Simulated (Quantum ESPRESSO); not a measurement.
# CaO (Lime): functionals and potentials for phonons, part 2 of 5

How much do the vibrations of CaO (Lime) move from one level of theory to another?

Quantum ESPRESSO 7.5; DFT LDA, scalar-relativistic, plane waves, PseudoDojo norm-conserving pseudopotentials.

So far. Step 2 (A first look): A gap of 3.5 eV opens on this mesh, so the crystal is taken as an insulator; the start stands at -7.6 GPa. Step 4 (Self-consistent run for the response): The cell stands at -0.029 GPa, close enough for phonons.

## 5. Linear response at Γ

At q = 0 one unit cell holds all displacements; symmetry groups them into irreducible representations that are solved one by one. The response to a field gives ε∞ and the Born charges, which polar modes need.

Contents of ph.in:

```
phonons
 &inputph
    prefix='x',
    outdir='./tmp',
    fildyn='g.dyn',
    tr2_ph=1.0d-18,
    epsil=.true.,
 /
0.000000000000 0.000000000000 0.000000000000
```

The run is started by

```bash
$ OMP_NUM_THREADS=1 mpirun -n 4 ph.x -nk 4 -in ph.in > ph.out
```

The log of the run:

```text
[banners, grids, parts of the stress and lines that vanish by symmetry left out]
[banner, memory and clock lines left out]
Program PHONON v.7.5

     ./tmp/x.save/

     IMPORTANT: XC functional enforced from input :
     Exchange-correlation= PW
                           (   1   4   0   0   0   0   0)
     Any further DFT definition will be discarded
     Please, verify this is what you really want

     G-vector sticks info

     Reading collected, re-writing distributed wavefunctions in ./tmp/

     Number and degeneracy of irreps per q-point
       N         xq(1)         xq(2)         xq(3)   N irreps
       1   0.000000000   0.000000000   0.000000000       2
        3   3

     Calculation of q =    0.0000000   0.0000000   0.0000000

     phonons

     bravais-lattice index     =            0
     lattice parameter (alat)  =       6.2858  a.u.
     unit-cell volume          =     175.6196 (a.u.)^3
     number of atoms/cell      =            2
     number of atomic types    =            2
     kinetic-energy cut-off    =      84.0000  Ry
     charge density cut-off    =     336.0000  Ry
     convergence threshold     =      1.0E-18
     beta                      =       0.7000
     number of iterations used =            4
     Exchange-correlation= PW
                           (   1   4   0   0   0   0   0)

     celldm(1)=    6.28583  celldm(2)=    0.00000  celldm(3)=    0.00000
     celldm(4)=    0.00000  celldm(5)=    0.00000  celldm(6)=    0.00000

     crystal axes: (cart. coord. in units of alat)
               a(1) = ( -0.7071  0.0000  0.7071 )
               a(2) = (  0.0000  0.7071  0.7071 )
               a(3) = ( -0.7071  0.7071  0.0000 )

     reciprocal axes: (cart. coord. in units 2 pi/alat)
               b(1) = ( -0.7071 -0.7071  0.7071 )
               b(2) = (  0.7071  0.7071  0.7071 )
               b(3) = ( -0.7071  0.7071 -0.7071 )

     Atoms inside the unit cell:

     Cartesian axes

     site n.  atom      mass           positions (alat units)
        1  Ca     40.0780   tau(    1) = (    0.00000    0.00000    0.00000  )
        2  O      15.9990   tau(    2) = (   -0.70711    0.70711    0.70711  )

     Computing dynamical matrix for
                    q = (   0.0000000   0.0000000   0.0000000 )

     49 Sym.Ops. (with q -> -q+G )

     G cutoff =  336.2829  (  18197 G-vectors)     FFT grid: ( 40, 40, 40)
     number of k points=    29
                       cart. coord. in units 2pi/alat
        k(    1) = (   0.0000000   0.0000000   0.0000000), wk =   0.0039062
        k(    2) = (  -0.0883883   0.0883883  -0.0883883), wk =   0.0312500
        k(    3) = (  -0.1767767   0.1767767  -0.1767767), wk =   0.0312500
        [... further k-points left out ...]

     PseudoPot. # 1 for Ca read from file:
     ./pseudo/Ca.upf
     Pseudo is Norm-conserving + core correction, Zval = 10.0
     Using radial grid of 1724 points,  6 beta functions with:
                l(1) =   0
                l(2) =   0
                l(3) =   1
                l(4) =   1
                l(5) =   2
                l(6) =   2

     PseudoPot. # 2 for O  read from file:
     ./pseudo/O.upf
     Pseudo is Norm-conserving + core correction, Zval =  6.0
     Using radial grid of  926 points,  5 beta functions with:
                l(1) =   0
                l(2) =   0
                l(3) =   1
                l(4) =   1
                l(5) =   2

     Mode symmetry, O_h (m-3m)  point group:

     Electric field:
     Dielectric constant
     Born effective charges as d Force / d E

     Atomic displacements:
     There are    2 irreducible representations

     Representation     1      3 modes -  To be done

     Representation     2      3 modes -  To be done

     Alpha used in Ewald sum =   2.8000

     Electric Fields Calculation

      iter #   1   av.it.:   7.1
      thresh= 1.000E-02 alpha_mix =  0.700 |ddv_scf|^2 =  3.671E-08

      iter #   2   av.it.:  12.8
      thresh= 1.916E-05 alpha_mix =  0.700 |ddv_scf|^2 =  3.990E-09

      iter #   3   av.it.:  12.6
      thresh= 6.317E-06 alpha_mix =  0.700 |ddv_scf|^2 =  1.085E-10

      iter #   4   av.it.:  12.6
      thresh= 1.042E-06 alpha_mix =  0.700 |ddv_scf|^2 =  2.443E-12

      iter #   5   av.it.:  12.3
      thresh= 1.563E-07 alpha_mix =  0.700 |ddv_scf|^2 =  6.590E-14

      iter #   6   av.it.:  12.3
      thresh= 2.567E-08 alpha_mix =  0.700 |ddv_scf|^2 =  2.443E-16

      iter #   7   av.it.:  12.3
      thresh= 1.563E-09 alpha_mix =  0.700 |ddv_scf|^2 =  1.324E-17

      iter #   8   av.it.:  12.4
      thresh= 3.638E-10 alpha_mix =  0.700 |ddv_scf|^2 =  2.028E-20

     End of electric fields calculation

          Dielectric constant in cartesian axis

          (       3.869322068      -0.000000000       0.000000000 )
          (      -0.000000000       3.869322068       0.000000000 )
          (       0.000000000       0.000000000       3.869322068 )

          Effective charges (d Force / dE) in cartesian axis without acoustic sum rule applied (asr)

           atom    1  Ca    Mean Z*:        2.37862
      Ex  (        2.37862       -0.00000        0.00000 )
      Ey  (       -0.00000        2.37862        0.00000 )
      Ez  (       -0.00000        0.00000        2.37862 )
           atom    2  O     Mean Z*:       -2.37853
      Ex  (       -2.37853       -0.00000       -0.00000 )
      Ey  (       -0.00000       -2.37853        0.00000 )
      Ez  (       -0.00000        0.00000       -2.37853 )

          Effective charges Sum: Mean:        0.00009
              0.00009       -0.00000       -0.00000
             -0.00000        0.00009        0.00000
             -0.00000        0.00000        0.00009

          Effective charges (d Force / dE) in cartesian axis with asr applied:
           atom    1  Ca    Mean Z*:        2.37857
      E*x (        2.37857        0.00000        0.00000 )
      E*y (        0.00000        2.37857       -0.00000 )
      E*z (        0.00000       -0.00000        2.37857 )
           atom    2  O     Mean Z*:       -2.37857
      E*x (       -2.37857       -0.00000       -0.00000 )
      E*y (       -0.00000       -2.37857        0.00000 )
      E*z (       -0.00000        0.00000       -2.37857 )

     Representation #   1 modes #   1   2   3

     Self-consistent Calculation

      iter #   1   av.it.:   7.5
      thresh= 1.000E-02 alpha_mix =  0.700 |ddv_scf|^2 =  7.593E-07

      iter #   2   av.it.:  12.7
      thresh= 8.714E-05 alpha_mix =  0.700 |ddv_scf|^2 =  1.600E-08

      iter #   3   av.it.:  13.1
      thresh= 1.265E-05 alpha_mix =  0.700 |ddv_scf|^2 =  6.826E-10

      iter #   4   av.it.:  13.0
      thresh= 2.613E-06 alpha_mix =  0.700 |ddv_scf|^2 =  1.332E-11

      iter #   5   av.it.:  13.0
      thresh= 3.649E-07 alpha_mix =  0.700 |ddv_scf|^2 =  2.089E-13

      iter #   6   av.it.:  12.7
      thresh= 4.570E-08 alpha_mix =  0.700 |ddv_scf|^2 =  5.233E-16

[...]
End of self-consistent calculation

     Convergence has been achieved

     Representation #   2 modes #   4   5   6

     Self-consistent Calculation

[...]
iter #   2   av.it.:  12.8
      thresh= 1.185E-04 alpha_mix =  0.700 |ddv_scf|^2 =  1.713E-07

      iter #   3   av.it.:  12.6
      thresh= 4.138E-05 alpha_mix =  0.700 |ddv_scf|^2 =  1.428E-09

      iter #   4   av.it.:  12.4
      thresh= 3.779E-06 alpha_mix =  0.700 |ddv_scf|^2 =  4.004E-12

      iter #   5   av.it.:  12.7
      thresh= 2.001E-07 alpha_mix =  0.700 |ddv_scf|^2 =  2.096E-14

      iter #   6   av.it.:  12.6
      thresh= 1.448E-08 alpha_mix =  0.700 |ddv_scf|^2 =  1.781E-16

      iter #   7   av.it.:  13.2
      thresh= 1.335E-09 alpha_mix =  0.700 |ddv_scf|^2 =  1.166E-18

      iter #   8   av.it.:  12.7
      thresh= 1.080E-10 alpha_mix =  0.700 |ddv_scf|^2 =  5.446E-20

     End of self-consistent calculation

     Convergence has been achieved

     Number of q in the star =    1
     List of q in the star:
          1   0.000000000   0.000000000   0.000000000

          Dielectric constant in cartesian axis

          (       3.869322068      -0.000000000       0.000000000 )
          (      -0.000000000       3.869322068       0.000000000 )
          (       0.000000000       0.000000000       3.869322068 )

          Effective charges (d Force / dE) in cartesian axis without acoustic sum rule applied (asr)

           atom    1  Ca    Mean Z*:        2.37862
      Ex  (        2.37862       -0.00000        0.00000 )
      Ey  (       -0.00000        2.37862        0.00000 )
      Ez  (       -0.00000        0.00000        2.37862 )
           atom    2  O     Mean Z*:       -2.37853
      Ex  (       -2.37853       -0.00000       -0.00000 )
      Ey  (       -0.00000       -2.37853        0.00000 )
      Ez  (       -0.00000        0.00000       -2.37853 )

          Effective charges Sum: Mean:        0.00009
              0.00009       -0.00000       -0.00000
             -0.00000        0.00009        0.00000
             -0.00000        0.00000        0.00009

          Effective charges (d Force / dE) in cartesian axis with asr applied:
           atom    1  Ca    Mean Z*:        2.37857
      E*x (        2.37857        0.00000        0.00000 )
      E*y (        0.00000        2.37857       -0.00000 )
      E*z (        0.00000       -0.00000        2.37857 )
           atom    2  O     Mean Z*:       -2.37857
      E*x (       -2.37857       -0.00000       -0.00000 )
      E*y (       -0.00000       -2.37857        0.00000 )
      E*z (       -0.00000        0.00000       -2.37857 )

     Diagonalizing the dynamical matrix

     q = (    0.000000000   0.000000000   0.000000000 )

 **************************************************************************
     freq (    1) =      -0.006471 [THz] =      -0.215833 [cm-1]
     freq (    2) =      -0.006471 [THz] =      -0.215833 [cm-1]
     freq (    3) =      -0.006471 [THz] =      -0.215833 [cm-1]
     freq (    4) =       8.721085 [THz] =     290.904094 [cm-1]
     freq (    5) =       8.721085 [THz] =     290.904094 [cm-1]
     freq (    6) =       8.721085 [THz] =     290.904094 [cm-1]
 **************************************************************************

     Mode symmetry, O_h (m-3m)  point group:

     freq (   1-   3) =         -0.2  [cm-1]   --> T_1u G_15  G_4- I
     freq (   4-   6) =        290.9  [cm-1]   --> T_1u G_15  G_4- I
```

Elapsed: 67 s, on 4 MPI ranks of Arm Neoverse V2, shared host; 4.5 min of CPU time.

Numbers from this step:

```
miss of the charge sum rule                                       : 9.00e-5 e
largest acoustic frequency at the zone centre before the sum rule : -0.22 cm⁻¹
highest optical zone-centre mode (no LO-TO term)                  : 290.9 cm⁻¹
lowest optical zone-centre mode                                   : 290.9 cm⁻¹
mean high-frequency dielectric constant                           : 3.869
largest Born charge in size (third of the trace)                  : 2.379 e
```

Born charge (rows field, columns displacement), before the sum rule (e), principal values of the symmetric part by kind of site:

```csv
atom,atoms with these values,low,middle,high,mean
Ca1,1,2.38,2.38,2.38,2.38
O2,1,-2.38,-2.38,-2.38,-2.38
```

In full for O2:

```
-2.38  0.00  0.00
 0.00 -2.38  0.00
 0.00  0.00 -2.38
```

High-frequency dielectric tensor:

```
3.87 0.00 0.00
0.00 3.87 0.00
0.00 0.00 3.87
```

The acoustic modes at Γ come out as far as 0.2 cm⁻¹ from zero, where they should vanish, a small numerical error; the Born charges miss their sum rule by 9.0e-5 e, which is good.

## 6. Zone-centre analysis

A rigid shift of the crystal must cost nothing, but grids and finite bases break this; the acoustic sum rule is imposed before the matrix is diagonalised again. With Born charges the intensities follow, and the static dielectric tensor.

Contents of dynmat.in:

```
 &input
    fildyn='g.dyn',
    asr='simple',
    fileig='dynmat.eig',
    lperm=.true.,
 /
```

The run is started by

```bash
$ dynmat.x -in dynmat.in > dynmat.out
```

The log of the run:

```text
[banner, memory and clock lines left out]
Program DYNMAT v.7.5

     Reading Dynamical Matrix from file g.dyn
     ...Force constants read
     ...epsilon and Z* read
     A direction for q was not specified:TO-LO splitting will be absent

     Polarizability (A^3 units)
     multiply by 0.511132 for Clausius-Mossotti correction
         5.942178   -0.000000    0.000000
        -0.000000    5.942178    0.000000
         0.000000    0.000000    5.942178

     IR activities are in (D/A)^2/amu units

# mode   [cm-1]    [THz]      IR
    1     -0.00   -0.0000    0.0000
    2      0.00    0.0000    0.0000
    3      0.00    0.0000    0.0000
    4    290.90    8.7211   11.4153
    5    290.90    8.7211   11.4153
    6    290.90    8.7211   11.4153

Electronic dielectric permittivity tensor (relative, adimensional)
         3.869322   -0.000000    0.000000
        -0.000000    3.869322    0.000000
         0.000000    0.000000    3.869322

 ... with zone-center polar mode contributions
        14.924459   -0.000000   -0.000000
        -0.000000   14.924459   -0.000000
        -0.000000   -0.000000   14.924459
```

Elapsed: 0.45 s, on 1 thread.

Numbers from this step:

```
mean static dielectric constant : 14.92
```

Unit eigenvectors of the mass-weighted matrix after the sum rule; no LO-TO term. Modes at Γ, with each element's share of the kinetic energy:

```csv
mode,frequency (cm⁻¹),symmetry,Ca %,O %
1,0.0,acoustic,71,29
2,0.0,acoustic,71,29
3,0.0,acoustic,71,29
4,290.9,T1u,29,71
5,290.9,T1u,29,71
6,290.9,T1u,29,71
```

Displacements in mode 5 (290.9 cm⁻¹), the largest set to 1:
```
Ca1  0.00  0.04 -0.40
O2   0.00 -0.10  1.00
```

Degenerate modes summed, no LO-TO term. Infrared lines, with heights relative to the strongest:

```csv
position (cm⁻¹),lines merged,label,"IR intensity, relative"
291,3,T1u,100
```

Static dielectric tensor (ions relaxed, fixed cell):

```
14.92  0.00  0.00
 0.00 14.92  0.00
 0.00  0.00 14.92
```

The rule moves no optical mode by more than 0.1 cm⁻¹.

## 7. The LO-TO splitting (1 0 0)

A longitudinal polar mode sets up a macroscopic field that stiffens it; the term hangs on the direction from which q goes to zero.

Contents of dynmat.in:

```
 &input
    fildyn='g.dyn',
    asr='simple',
    fileig='dynmat.eig',
    q(1)=1.0,
    q(2)=0.0,
    q(3)=0.0,
 /
```

The run is started by

```bash
$ dynmat.x -in dynmat.in > dynmat.out
```

The log of the run:

```text
[banner, memory and clock lines left out]
Program DYNMAT v.7.5

     Reading Dynamical Matrix from file g.dyn
     ...Force constants read
     ...epsilon and Z* read

     Polarizability (A^3 units)
     multiply by 0.511132 for Clausius-Mossotti correction
         5.942178   -0.000000    0.000000
        -0.000000    5.942178    0.000000
         0.000000    0.000000    5.942178

     IR activities are in (D/A)^2/amu units

# mode   [cm-1]    [THz]      IR
    1     -0.00   -0.0000    0.0000
    2      0.00    0.0000    0.0000
    3      0.00    0.0000    0.0000
    4    290.90    8.7211   11.4153
    5    290.90    8.7211   11.4153
    6    571.32   17.1278   11.4153
```

Wall time 0.45 s (1 thread).

This step gave:

```yaml
highest_mode_moved_by_the_lo_to_term: 571.3 cm⁻¹
```

Zone-centre frequencies as printed; negative means imaginary. Modes:

```csv
mode,frequency (cm⁻¹)
1,0
2,0
3,0
4,290.9
5,290.9
6,571.3
```

The field moves one mode, from 291 to 571 cm⁻¹; the others stay.

## 8. Relaxing the cell and atoms, PBE, PseudoDojo NC

Each level has its own equilibrium cell, and frequencies belong to that cell.

The potential files change with the level, under the same file names as before.

This step: DFT PBE, scalar-relativistic, plane waves, PseudoDojo norm-conserving pseudopotentials (Quantum ESPRESSO 7.5).

Contents of relax.in:

```
 &control
    calculation='vc-relax',
    prefix='x',
    outdir='./tmp',
    pseudo_dir='./pseudo',
    tprnfor=.true.,
    tstress=.true.,
    forc_conv_thr=2.0d-05,
    etot_conv_thr=1.0d-07,
    nstep=40,
 /
 &system
    ibrav=0,
    nat=2,
    ntyp=2,
    ecutwfc=101,
    occupations='fixed',
    nbnd=10,
 /
 &electrons
    conv_thr=1.0d-11,
    mixing_beta=0.7,
    electron_maxstep=100,
 /
 &ions
 /
 &cell
    press_conv_thr=0.2,
 /
ATOMIC_SPECIES
 Ca     40.0780  Ca.upf
 O      15.9990  O.upf
CELL_PARAMETERS angstrom
    -2.352061945    0.000000000    2.352061945
     0.000000000    2.352061945    2.352061945
    -2.352061945    2.352061945    0.000000000
ATOMIC_POSITIONS crystal
 Ca     0.000000000   0.000000000   0.000000000
 O      0.500000000   0.500000000   0.500000000
K_POINTS automatic
 8 8 8 0 0 0
```

The run is started by

```bash
$ OMP_NUM_THREADS=1 mpirun -n 4 pw.x -nk 4 -in relax.in > relax.out
```

The log of the run:

```text
[banners, grids, parts of the stress and lines that vanish by symmetry left out]
[banner, memory and clock lines left out]
Program PWSCF v.7.5

[...]
kinetic-energy cutoff     =     101.0000  Ry
     charge density cutoff     =     404.0000  Ry
     scf convergence threshold =      1.0E-11
[...]
energy convergence thresh.=      1.0E-07
     force convergence thresh. =      2.0E-05
     press convergence thresh. =      2.0E-01
     Exchange-correlation= PBE
                           (   1   4   3   4   0   0   0)
[...]
48 Sym. Ops., with inversion, found
[...]
number of k points=    29
[...]
End of self-consistent calculation
[...]
highest occupied, lowest unoccupied level (ev):     8.5327   12.1687
!    total energy              =    -110.77022898 Ry
[...]
convergence has been achieved in  14 iterations
[...]
charge density cutoff     =     404.0000  Ry
     scf convergence threshold =      1.0E-13
[...]
press convergence thresh. =      2.0E-01
     Exchange-correlation= PBE
                           (   1   4   3   4   0   0   0)
[...]
48 Sym. Ops., with inversion, found
[...]
number of k points=    29
[...]
c_bands:  1 eigenvalues not converged
     c_bands:  1 eigenvalues not converged
[...]
End of self-consistent calculation
[...]
highest occupied, lowest unoccupied level (ev):     7.6519   11.3156
!    total energy              =    -110.77453212 Ry
[...]
convergence has been achieved in  12 iterations
[...]
atom    1 type  1   force =    -0.00000000   -0.00000000    0.00000000
     atom    2 type  2   force =    -0.00000000    0.00000000   -0.00000000
     Total force =     0.000000     Total SCF correction =     0.000000
[...]
total   stress  (Ry/bohr**3)                   (kbar)     P=       -0.00
[...]
XML data file, charge density, pseudopotentials, collected wavefunctions
```

Elapsed: 33 s, on 4 MPI ranks.

Step by step:

```csv
step,energy less that of the first step (eV),largest force (eV/Å),pressure (GPa),volume (Å³)
1,0.0000,0.0000,9.62,26.02
2,-0.0508,0.0000,3.19,27.32
3,-0.0584,0.0000,0.36,28.02
4,-0.0585,0.0000,0.02,28.11
5,-0.0585,0.0000,0.00,28.11
6,-0.0585,0.0000,0.00,28.11
```

```csv
"conventional cell, symmetrised",before,after,change
a (Å),4.704,4.827,+2.6 %
b (Å),4.704,4.827,+2.6 %
c (Å),4.704,4.827,+2.6 %
volume (Å³/atom),13.01,14.06,+8.0 %
```

Final coordinates:

```
Ca O
1.0
    -2.41332    0.00000    2.41332
     0.00000    2.41332    2.41332
    -2.41332    2.41332    0.00000
Ca O
1 1
Direct
  0.00000 0.00000 0.00000
  0.50000 0.50000 0.50000
```

Numbers from this step:

| Item | Value |
| --- | --- |
| volume per atom | 14.06 Å³ |
| pressure | 0 GPa |
| gap on the k-mesh | 3.664 eV |

The volume changes by +8.0 % from the cell with which this run began.

## 9. Self-consistent run for the response, PBE, PseudoDojo NC

Contents of scf.in:

```
 &control
    calculation='scf',
    prefix='x',
    outdir='./tmp',
    pseudo_dir='./pseudo',
    tprnfor=.true.,
    tstress=.true.,
 /
 &system
    ibrav=0,
    nat=2,
    ntyp=2,
    ecutwfc=84.0,
    occupations='fixed',
    nbnd=10,
 /
 &electrons
    conv_thr=1.0d-12,
    mixing_beta=0.7,
    electron_maxstep=100,
 /
ATOMIC_SPECIES
 Ca     40.0780  Ca.upf
 O      15.9990  O.upf
CELL_PARAMETERS angstrom
    -2.413321909    0.000000000    2.413321909
     0.000000000    2.413321909    2.413321909
    -2.413321909    2.413321909    0.000000000
ATOMIC_POSITIONS crystal
 Ca     0.000000000   0.000000000   0.000000000
 O      0.500000000   0.500000000   0.500000000
K_POINTS automatic
 8 8 8 0 0 0
```

The run is started by

```bash
$ OMP_NUM_THREADS=1 mpirun -n 4 pw.x -nk 4 -in scf.in > scf.out
```

The log of the run:

```text
[banners, grids, parts of the stress and lines that vanish by symmetry left out]
[banner, memory and clock lines left out]
Program PWSCF v.7.5

[...]
kinetic-energy cutoff     =      84.0000  Ry
     charge density cutoff     =     336.0000  Ry
     scf convergence threshold =      1.0E-12
[...]
Exchange-correlation= PBE
                           (   1   4   3   4   0   0   0)
[...]
48 Sym. Ops., with inversion, found
[...]
number of k points=    29
[...]
End of self-consistent calculation
[...]
highest occupied, lowest unoccupied level (ev):     7.6519   11.3156
!    total energy              =    -110.77450977 Ry
[...]
convergence has been achieved in  12 iterations
[...]
atom    1 type  1   force =     0.00000000    0.00000000   -0.00000000
     atom    2 type  2   force =    -0.00000000   -0.00000000    0.00000000
     Total force =     0.000000     Total SCF correction =     0.000000
[...]
total   stress  (Ry/bohr**3)                   (kbar)     P=       -0.25
[...]
XML data file, charge density, pseudopotentials, collected wavefunctions
```

Wall time 4.7 s (4 MPI ranks); 18 s of CPU time.

Numbers from this step:

```
pressure : -0.02500 GPa
```

(Continued in part 3 of 5.)

[Host names and launcher messages were left out of these logs when they were recorded.]

[Logs are printed without paths, hosts, clocks, repeated set-up lines and the standing remarks that a program may print on its own settings, such as how far it seeks lower states.]

[Hosts, paths, dates, database ids (printed as entryN), source tags and the programs' standing remarks are cut or masked in the printed files.]
